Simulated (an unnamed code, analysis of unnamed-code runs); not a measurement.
**A hop of F in BaSnF6 (R-3), charge 0**

Wanted: path and barrier of a jump of F in BaSnF6 (R-3) at charge 0. The case: V_F hop (2.7 Å), in a cell of 64 host atoms with 1 F taken out.

Main program and level: unnamed code; plane-wave PAW DFT, PBEsol; nudged elastic band between two relaxed defect structures.

Report form: the programs' logs are mostly left out.

## Step 1: The starting structure

The cell holds 63 atoms: 8 Ba, 8 Sn and 47 F. Its edges and angles: a = 9.874 Å, b = 9.874 Å, c = 9.874 Å, α = 97.5°, β = 97.5°, γ = 97.5°. It derives from BaSnF6 (space group R-3). Nearest the centre at fractional (0.710, 0.606, 0.185): F51 at 1.33 Å, Sn50 at 1.47 Å, F55 at 2.36 Å, F52 at 2.57 Å, Ba49 at 2.58 Å, F39 at 2.64 Å, F40 at 3.20 Å, F54 at 3.21 Å.

The cell's shortest repeat is 9.9 Å.

## Step 2: Relaxation of the start point, charge 0

The ends come first: from an unrelaxed start the top is counted from too high an energy, and the barrier comes out too low. Small random displacements break the symmetry of the ideal sites, so that the defect can distort if it gains by it. The cell holds an odd number of electrons, so the run is spin-polarised with the moment held at 1 μB.

Contents of q0_M1.start/input.yaml:

```yaml
crystal:
  lattice:
    - [7.42103056, 4.28453396, 4.90544126]
    - [-7.42103056, 4.28453396, 4.90544126]
    - [0.0, -8.56906801, 4.90544117]
  atoms:
    - { symbol: Ba, position: [0.0, 0.0, 0.0] }
    - { symbol: Sn, position: [0.25, 0.25, 0.25] }
    - { symbol: F, position: [0.12931009, 0.08510927, 0.28427489] }
    - { symbol: F, position: [0.28427489, 0.12931009, 0.08510927] }
    - { symbol: F, position: [0.41489073, 0.21572511, 0.37068991] }
    - { symbol: F, position: [0.21572511, 0.37068991, 0.41489073] }
    - { symbol: F, position: [0.37068991, 0.41489073, 0.21572511] }
    - { symbol: F, position: [0.08510927, 0.28427489, 0.12931009] }
[... 51 atom lines left out ...]
    - { symbol: F, position: [0.91489073, 0.71572511, 0.87068991] }
    - { symbol: F, position: [0.71572511, 0.87068991, 0.91489073] }
    - { symbol: F, position: [0.87068991, 0.91489073, 0.71572511] }
    - { symbol: F, position: [0.58510927, 0.78427489, 0.62931009] }
basis:
  ecutwfc: 420
  xc_grid: 2
hamiltonian:
  xc: pbesol
kpoints:
  mp_grid: { grid: [1, 1, 1], shift: [0.25, 0.25, 0.25] }
magnetization:
  spin_polarized: true
  initial_magnetization: 1
  spin_locking: { lock_magnetization: hard }
scf:
  occupations: { method: fixed }
  max_iter: 150
output:
  forces: true
relax:
  f_tol: 0.02
  max_steps: 70
  random_displacement: { amplitude: 0.03, seed: 8669 }
```

Launch:

```bash
$ dft run input.yaml --threads 8 --pin off --max-ram 26378MiB --backend cpu --events-out ev --progress --plain --runs-dir out
```

Wall time 1.8 min (8 threads of Arm Neoverse V1, shared host); peak memory 3 GiB.

The steps of the relaxation:

```
step  energy less that of the first step (eV)  largest force component (eV/Å)
   1                                   0.0000                          1.3972
   2                                  -0.4362                          0.6257
   3                                  -0.3606                          0.9002
   4                                  -0.6010                          0.2100
   5                                  -0.6131                          0.0728
   6                                  -0.6191                          0.0209
   7                                  -0.6195                          0.0031
```

Relaxation step 3 was tried and not accepted.

The atoms that moved most (Å, from the sites as typed, ahead of the random displacement, the mean shift of all atoms taken out):

```
atom      dx      dy      dz  length
 F38  -0.206   0.150  -0.032   0.256
 F21   0.164   0.063  -0.058   0.185
Ba56  -0.027  -0.149  -0.012   0.152
 F52   0.053   0.028   0.129   0.142
 F53  -0.060   0.023   0.127   0.142
 F22   0.128   0.006   0.047   0.137
Sn50   0.034  -0.128  -0.028   0.135
 F55   0.017  -0.062  -0.115   0.132
```

Neighbours of F51 at the end:

```
atom  distance (Å)
Sn50         2.065
 F55         2.705
 F39         2.715
 F46         2.724
Ba17         2.756
Ba49         2.828
 F60         2.845
 F54         2.921
```

This step gave:

- free energy: -132181.7751 eV
- total moment: 1 μB
- integral of the absolute spin density: 1.048 μB
- spin contamination: 0.001297
- r.m.s. move of the farther half of the atoms: 0.04784 Å
- largest move from the ideal geometry of this structure, a common shift of the far atoms taken out: 0.2647 Å

The relaxation gained 0.619 eV and ended with a largest force component of 0.0031 eV/Å.

## Step 3: Relaxation of the end point, charge 0

The end point is relaxed in the same cell and settings, so that the two energies compare. Atoms more than 3.2 Å from the middle of the hop start where the first relaxation left them, the nearer ones on or close to their ideal places, with small random displacements.

Contents of q0_M1.end/input.yaml:

```yaml
crystal:
  lattice:
    - [7.42103056, 4.28453396, 4.90544126]
    - [-7.42103056, 4.28453396, 4.90544126]
    - [0.0, -8.56906801, 4.90544117]
  atoms:
    - { symbol: Ba, position: [-0.0027404, -0.00324395, 0.00371243] }
    - { symbol: Sn, position: [0.25143167, 0.25164529, 0.24923798] }
[... 4 atom lines left out ...]
    - { symbol: F, position: [0.37756406, 0.4160222, 0.21930815] }
[... 30 atom lines left out ...]
    - { symbol: F, position: [0.70497408, 0.38802642, 0.39989834] }
    - { symbol: F, position: [0.87068991, 0.41489073, 0.21572511] }
    - { symbol: F, position: [0.58616021, 0.29091851, 0.12254164] }
[... 5 atom lines left out ...]
    - { symbol: F, position: [0.71419184, 0.3704711, 0.91101302] }
[... 2 atom lines left out ...]
    - { symbol: Ba, position: [0.5, 0.5, 0.0] }
    - { symbol: Sn, position: [0.75, 0.75, 0.25] }
    - { symbol: F, position: [0.635119, 0.58194, 0.284689] }
    - { symbol: F, position: [0.91489073, 0.71572511, 0.37068991] }
    - { symbol: F, position: [0.72064329, 0.88406051, 0.42046952] }
    - { symbol: F, position: [0.86247312, 0.90428876, 0.20940044] }
    - { symbol: F, position: [0.58510927, 0.78427489, 0.12931009] }
[... 7 atom lines left out ...]
    - { symbol: F, position: [0.58136834, 0.78263858, 0.62713315] }
basis:
  ecutwfc: 420
  xc_grid: 2
hamiltonian:
  xc: pbesol
kpoints:
  mp_grid: { grid: [1, 1, 1], shift: [0.25, 0.25, 0.25] }
magnetization:
  spin_polarized: true
  initial_magnetization: 1
  spin_locking: { lock_magnetization: hard }
scf:
  occupations: { method: fixed }
  max_iter: 150
output:
  forces: true
relax:
  f_tol: 0.02
  max_steps: 70
  random_displacement: { amplitude: 0.01, seed: 8669 }
```

The job ended after 91 s (8 threads; peak memory 2.9 GiB; 12 min of CPU time).

Relaxation path:

```
step  energy less that of the first step (eV)  largest force component (eV/Å)
   1                                   0.0000                          2.1504
   2                                  -0.6517                          0.7333
   3                                  -0.8092                          0.3871
   4                                  -0.8781                          0.1501
   5                                  -0.8917                          0.0253
   6                                  -0.8935                          0.0123
```

The atoms that moved most (Å, from the sites as typed, ahead of the random displacement):

```
atom      dx      dy      dz  length
 F54  -0.068   0.068   0.245   0.263
 F53   0.078   0.015  -0.235   0.248
 F60  -0.005  -0.243  -0.015   0.244
 F38   0.186  -0.107   0.056   0.221
Ba56   0.027   0.195   0.022   0.198
 F39  -0.144   0.119  -0.064   0.197
Ba17   0.174   0.054  -0.017   0.182
 F21  -0.149  -0.068   0.029   0.166
```

Neighbours of F51 at the end:

```
atom  distance (Å)
Sn50         2.066
 F55         2.702
 F38         2.742
  F7         2.786
Ba56         2.796
Ba49         2.812
 F21         2.835
 F53         2.929
```

Numbers from this step:

* free energy: -132181.7749 eV
* total moment: 1 μB
* integral of the absolute spin density: 1.048 μB
* spin contamination: 0.001297
* r.m.s. move of the farther half of the atoms: 0.04631 Å
* largest move from the ideal geometry of this structure, a common shift of the far atoms taken out: 0.2396 Å

The relaxation gained 0.894 eV and ended with a largest force component of 0.012 eV/Å. The end lies within 1 meV of the start.

## Step 4: Nudged elastic band, charge 0

5 movable images are laid between the ends on a pair-potential path, which keeps atoms from colliding in the first guess. Each image feels the true force across the path and a spring force along it. The highest image is set to climb to the top of the path.

This step: plane-wave PAW DFT, PBEsol; nudged elastic band between two relaxed defect structures.

Contents of q0_M1.neb/input.yaml:

```yaml
crystal:
  lattice:
    - [7.42103056, 4.28453396, 4.90544126]
    - [-7.42103056, 4.28453396, 4.90544126]
    - [0.0, -8.56906801, 4.90544117]
  atoms:
    - { symbol: Ba, position: [-0.00243465, -0.00311952, 0.00505791] }
    - { symbol: Sn, position: [0.25173743, 0.25176972, 0.25058346] }
    - { symbol: F, position: [0.1276226, 0.0877287, 0.28467549] }
    - { symbol: F, position: [0.28705161, 0.1294274, 0.08803696] }
    - { symbol: F, position: [0.41316801, 0.21578544, 0.37483231] }
    - { symbol: F, position: [0.21599408, 0.37120036, 0.41618862] }
    - { symbol: F, position: [0.37786981, 0.41614662, 0.22065363] }
    - { symbol: F, position: [0.08805958, 0.2868397, 0.12999436] }
    - { symbol: Ba, position: [-0.00330305, -0.00309863, 0.49508503] }
    - { symbol: Sn, position: [0.24585693, 0.24501825, 0.75120352] }
    - { symbol: F, position: [0.12587319, 0.08123573, 0.78670518] }
    - { symbol: F, position: [0.28155334, 0.12687122, 0.58567541] }
    - { symbol: F, position: [0.41275389, 0.21259829, 0.86955869] }
    - { symbol: F, position: [0.21445869, 0.36937811, 0.91452661] }
    - { symbol: F, position: [0.36759999, 0.41123474, 0.71593315] }
    - { symbol: F, position: [0.08356465, 0.2828348, 0.630082] }
    - { symbol: Ba, position: [-0.0017931, 0.50265944, 0.00082151] }
    - { symbol: Sn, position: [0.25633395, 0.74575472, 0.24975306] }
    - { symbol: F, position: [0.1347622, 0.58191068, 0.28426129] }
    - { symbol: F, position: [0.28399463, 0.62627472, 0.08115982] }
    - { symbol: F, position: [0.42419842, 0.7030748, 0.36195751] }
    - { symbol: F, position: [0.22756322, 0.8654087, 0.41771245] }
    - { symbol: F, position: [0.37487875, 0.91309202, 0.21786036] }
    - { symbol: F, position: [0.09008877, 0.78397897, 0.13304931] }
    - { symbol: Ba, position: [0.00120034, 0.50367511, 0.50009237] }
    - { symbol: Sn, position: [0.24892458, 0.75301507, 0.7508222] }
    - { symbol: F, position: [0.1287876, 0.5871552, 0.7838173] }
    - { symbol: F, position: [0.2823387, 0.63202307, 0.58468395] }
    - { symbol: F, position: [0.41480444, 0.71399191, 0.8662569] }
    - { symbol: F, position: [0.21765509, 0.87061358, 0.91879256] }
    - { symbol: F, position: [0.37139166, 0.91713042, 0.71848439] }
    - { symbol: F, position: [0.08442756, 0.7887935, 0.63236706] }
    - { symbol: Ba, position: [0.50203648, -0.00327941, 0.00247956] }
    - { symbol: Sn, position: [0.74778349, 0.25562038, 0.24809416] }
    - { symbol: F, position: [0.62530853, 0.09325682, 0.28390892] }
    - { symbol: F, position: [0.78458937, 0.13057863, 0.08740501] }
    - { symbol: F, position: [0.90843885, 0.22322019, 0.37511718] }
    - { symbol: F, position: [0.70527984, 0.38815084, 0.40124382] }
    - { symbol: F, position: [0.87428953, 0.41707337, 0.21548301] }
    - { symbol: F, position: [0.58646596, 0.29104293, 0.12388713] }
    - { symbol: Ba, position: [0.50257144, 0.00058788, 0.50112036] }
    - { symbol: Sn, position: [0.75251534, 0.24989532, 0.75030249] }
    - { symbol: F, position: [0.63108961, 0.08525017, 0.78400222] }
    - { symbol: F, position: [0.78724403, 0.13169879, 0.58532402] }
    - { symbol: F, position: [0.91634197, 0.21777311, 0.87346551] }
    - { symbol: F, position: [0.7144976, 0.37059552, 0.9123585] }
    - { symbol: F, position: [0.8704394, 0.41608523, 0.71435668] }
    - { symbol: F, position: [0.58758299, 0.28393913, 0.62778716] }
    - { symbol: Ba, position: [0.49778336, 0.50064934, -0.01141213] }
    - { symbol: Sn, position: [0.74516958, 0.74079262, 0.25822949] }
    - { symbol: F, position: [0.77641984, 0.61699713, 0.08319697] }
    - { symbol: F, position: [0.92809348, 0.72193009, 0.3774209] }
    - { symbol: F, position: [0.72094905, 0.88418494, 0.421815] }
    - { symbol: F, position: [0.86277887, 0.90441319, 0.21074593] }
    - { symbol: F, position: [0.57576041, 0.7728494, 0.1264498] }
    - { symbol: Ba, position: [0.49134822, 0.49517314, 0.51095009] }
    - { symbol: Sn, position: [0.74860135, 0.75115348, 0.74804701] }
    - { symbol: F, position: [0.62841638, 0.58370788, 0.78011249] }
    - { symbol: F, position: [0.78221142, 0.63149138, 0.5822221] }
    - { symbol: F, position: [0.91231629, 0.71621657, 0.87051526] }
    - { symbol: F, position: [0.71189025, 0.86873965, 0.91365537] }
    - { symbol: F, position: [0.86879968, 0.91686269, 0.7171369] }
    - { symbol: F, position: [0.58167409, 0.78276301, 0.62847864] }
basis:
  ecutwfc: 420
  xc_grid: 2
hamiltonian:
  xc: pbesol
kpoints:
  mp_grid: { grid: [1, 1, 1], shift: [0.25, 0.25, 0.25] }
magnetization:
  spin_polarized: true
  initial_magnetization: 1
  spin_locking: { lock_magnetization: hard }
scf:
  occupations: { method: fixed }
  max_iter: 150
output:
  forces: true
neb:
  images: 5
  f_tol: 0.04
  climbing: true
  initial_path: idpp
  max_iterations: 45
  order_check: false
  final_atoms:
    - { symbol: Ba, position: [-0.00092263, 0.00171876, 0.00409569] }
    - { symbol: Sn, position: [0.24958585, 0.24949738, 0.25370044] }
[... 4 atom lines left out ...]
    - { symbol: F, position: [0.36533668, 0.41523597, 0.21473027] }
[... 30 atom lines left out ...]
    - { symbol: F, position: [0.71643095, 0.37536477, 0.41354493] }
    - { symbol: F, position: [0.86062408, 0.42505771, 0.20367121] }
    - { symbol: F, position: [0.5799288, 0.28445335, 0.12665134] }
[... 5 atom lines left out ...]
    - { symbol: F, position: [0.71975438, 0.37833108, 0.91677015] }
[... 2 atom lines left out ...]
    - { symbol: Ba, position: [0.48716975, 0.4982555, 0.00120886] }
    - { symbol: Sn, position: [0.75697554, 0.74559703, 0.24131556] }
    - { symbol: F, position: [0.62510311, 0.57628081, 0.27326499] }
    - { symbol: F, position: [0.92042639, 0.72137847, 0.38481728] }
    - { symbol: F, position: [0.70980753, 0.86357707, 0.40485392] }
    - { symbol: F, position: [0.87647303, 0.92836058, 0.22225115] }
    - { symbol: F, position: [0.58180567, 0.77696345, 0.11783525] }
[... 7 atom lines left out ...]
    - { symbol: F, position: [0.58631918, 0.78501146, 0.63114948] }
```

Elapsed: 20 min, on 8 threads; peak memory 13 GiB.

The path, image by image:

```
image  path (Å)  energy (eV)     F51: x, y, z (Å)
    0     0.000       0.0000  1.183, 5.257, 7.243
    1     0.571       0.0804  1.173, 4.848, 7.136
    2     1.141       0.3130  1.127, 4.343, 7.028
    3     1.712       0.5117  1.032, 3.905, 6.982
    4     2.271       0.3127  0.860, 3.539, 7.024
    5     2.830       0.0899  0.594, 3.141, 7.121
    6     3.389       0.0001  0.362, 2.806, 7.234
```

This step gave:

- free energy: -132181.2634 eV
- total moment: 1 μB
- integral of the absolute spin density: 1.042 μB
- spin contamination: 7.84e-4
- barrier forward: 0.5117 eV
- barrier backward: 0.5115 eV
- end less start: 1.39e-4 eV
- hop length: 2.585 Å

Track of the atom that was set to move:

```
image  x (Å)  y (Å)  z (Å)  nearest neighbour  distance (Å)
    0  1.183  5.257  7.243                 Sn         2.065
    1  1.173  4.848  7.136                 Sn          2.06
    2  1.127  4.343  7.028                 Sn         2.061
    3  1.032  3.905  6.982                 Sn         2.087
    4   0.86  3.539  7.024                 Sn         2.064
    5  0.594  3.141  7.121                 Sn         2.058
    6  0.362  2.806  7.234                 Sn         2.066
```

The band met its tolerance of 0.04 eV/Å after 7 iterations, with image 3 on top (the start counts as 0). F51, which moves farthest between the ends, has 1 Sn at 2.06 Å nearest at the start and 1 Sn at 2.09 Å at the top.

## Step 5: Single point at the start point, PBEsol, denser k-mesh

Three single points on a mesh of more k-points (start, top, end) test the sampling. The start is shown; top and end are run alike.

This step: plane-wave PAW DFT, PBEsol; single point of a defect supercell on a structure of the PBEsol path.

Contents of q0_M1.start.mesh/input.yaml:

```yaml
crystal:
  lattice:
    - [7.42103056, 4.28453396, 4.90544126]
    - [-7.42103056, 4.28453396, 4.90544126]
    - [0.0, -8.56906801, 4.90544117]
  atoms:
    - { symbol: Ba, position: [-0.00243465, -0.00311952, 0.00505791] }
    - { symbol: Sn, position: [0.25173743, 0.25176972, 0.25058346] }
[... 4 atom lines left out ...]
    - { symbol: F, position: [0.37786981, 0.41614662, 0.22065363] }
[... 30 atom lines left out ...]
    - { symbol: F, position: [0.70527984, 0.38815084, 0.40124382] }
    - { symbol: F, position: [0.87428953, 0.41707337, 0.21548301] }
    - { symbol: F, position: [0.58646596, 0.29104293, 0.12388713] }
[... 5 atom lines left out ...]
    - { symbol: F, position: [0.7144976, 0.37059552, 0.9123585] }
[... 2 atom lines left out ...]
    - { symbol: Ba, position: [0.49778336, 0.50064934, -0.01141213] }
    - { symbol: Sn, position: [0.74516958, 0.74079262, 0.25822949] }
    - { symbol: F, position: [0.77641984, 0.61699713, 0.08319697] }
    - { symbol: F, position: [0.92809348, 0.72193009, 0.3774209] }
    - { symbol: F, position: [0.72094905, 0.88418494, 0.421815] }
    - { symbol: F, position: [0.86277887, 0.90441319, 0.21074593] }
    - { symbol: F, position: [0.57576041, 0.7728494, 0.1264498] }
[... 7 atom lines left out ...]
    - { symbol: F, position: [0.58167409, 0.78276301, 0.62847864] }
basis:
  ecutwfc: 420
  xc_grid: 2
hamiltonian:
  xc: pbesol
kpoints:
  mp_grid: { grid: [2, 2, 2], shift: [0.5, 0.5, 0.5] }
magnetization:
  spin_polarized: true
  initial_magnetization: 1
  spin_locking: { lock_magnetization: hard }
scf:
  occupations: { method: fixed }
  max_iter: 150
output:
  forces: true
  eigenvalues: true
checkpoint:
  write: "../q0_M1.start.mesh.run"
  compress: false
  write_wavefunctions: false
  write_every: 100000
```

The job ended after 2 min (8 threads; peak memory 9.5 GiB; 14 min of CPU time).

Read from the output:

```yaml
free_energy: -132181.7824 eV
total_moment: 1 μB
integral_of_the_absolute_spin_density: 1.047 μB
spin_contamination: 0.001298
```

## Step 6: Barrier from single points, PBEsol, denser k-mesh

Analysis of the runs above: barrier from PBEsol single points on the PBEsol path.

It gives:

```
barrier forward  : 0.5090 eV
barrier backward : 0.5088 eV
end less start   : 1.23e-4 eV
```

This gives 0.509 eV against the band's 0.512 eV (backward 0.509 against 0.512 eV). This mesh holds only the band's own point and its sign variants, so it tests the average over those and no finer sampling.

## Step 7: Single point at the start point, LDA

Three single points with LDA show how much the barrier depends on that choice; lattice and path are kept. The start is shown; top and end are run alike.

This step: plane-wave PAW DFT, LDA; single point of a defect supercell on a structure of the PBEsol path.

q0_M1.start.lda/input.yaml, as its differences from q0_M1.start.mesh/input.yaml of step 5:

```diff
@@ -30,5 +30,5 @@
 hamiltonian:
-  xc: pbesol
+  xc: lda
 kpoints:
-  mp_grid: { grid: [2, 2, 2], shift: [0.5, 0.5, 0.5] }
+  mp_grid: { grid: [1, 1, 1], shift: [0.25, 0.25, 0.25] }
 magnetization:
@@ -44,3 +44,3 @@
 checkpoint:
-  write: "../q0_M1.start.mesh.run"
+  write: "../q0_M1.start.lda.run"
   compress: false
```

The job ended after 28 s (8 threads; peak memory 3 GiB; 3.6 min of CPU time).

Read from the output:

```
free energy                           : -130641.6731 eV
total moment                          : 1 μB
integral of the absolute spin density : 1.037 μB
spin contamination                    : 7.38e-4
```

## Step 8: Barrier from single points, LDA

Analysis of the runs above: barrier from LDA single points on the PBEsol path.

It gives:

```
barrier forward  : 0.4264 eV
barrier backward : 0.4268 eV
end less start   : -4.29e-4 eV
```

This gives 0.426 eV against the band's 0.512 eV.

## Step 9: What came out

| Quantity | Value |
| --- | --- |
| barrier forward | 0.51 eV |
| barrier backward | 0.51 eV |
| end less start | 0.00 eV |
| hop length | 2.59 Å |
| band iterations, as the log counts them | 7 |
| barrier from single points, PBEsol, denser k-mesh | 0.51 eV |
| barrier from single points, LDA | 0.43 eV |

**Reading.** The top of the band lies 0.51 eV above the start and 0.51 eV above the end. With an assumed prefactor of 1e13 per second it gives one hop a second along this one path at about 200 K; whether such hops link up through the crystal wasn't checked. Across functionals on this path (PBEsol 0.512 and LDA 0.426 eV) the forward values spread by 0.085 eV. The order of the top as a saddle was not checked for all atoms, so a bent path could be lower. Limits: one k-point off the zone centre stands for the whole zone; PBEsol makes the gap too small and tends to spread out bound carriers; spin–orbit coupling, which can matter with heavy atoms, is left out.

[Logs are printed without paths, hosts, clocks, repeated set-up lines and the standing remarks that a program may print on its own settings, such as how far it seeks lower states.]

[Hosts, paths, dates, database ids (printed as entryN), source tags and the programs' standing remarks are cut or masked in the printed files.]
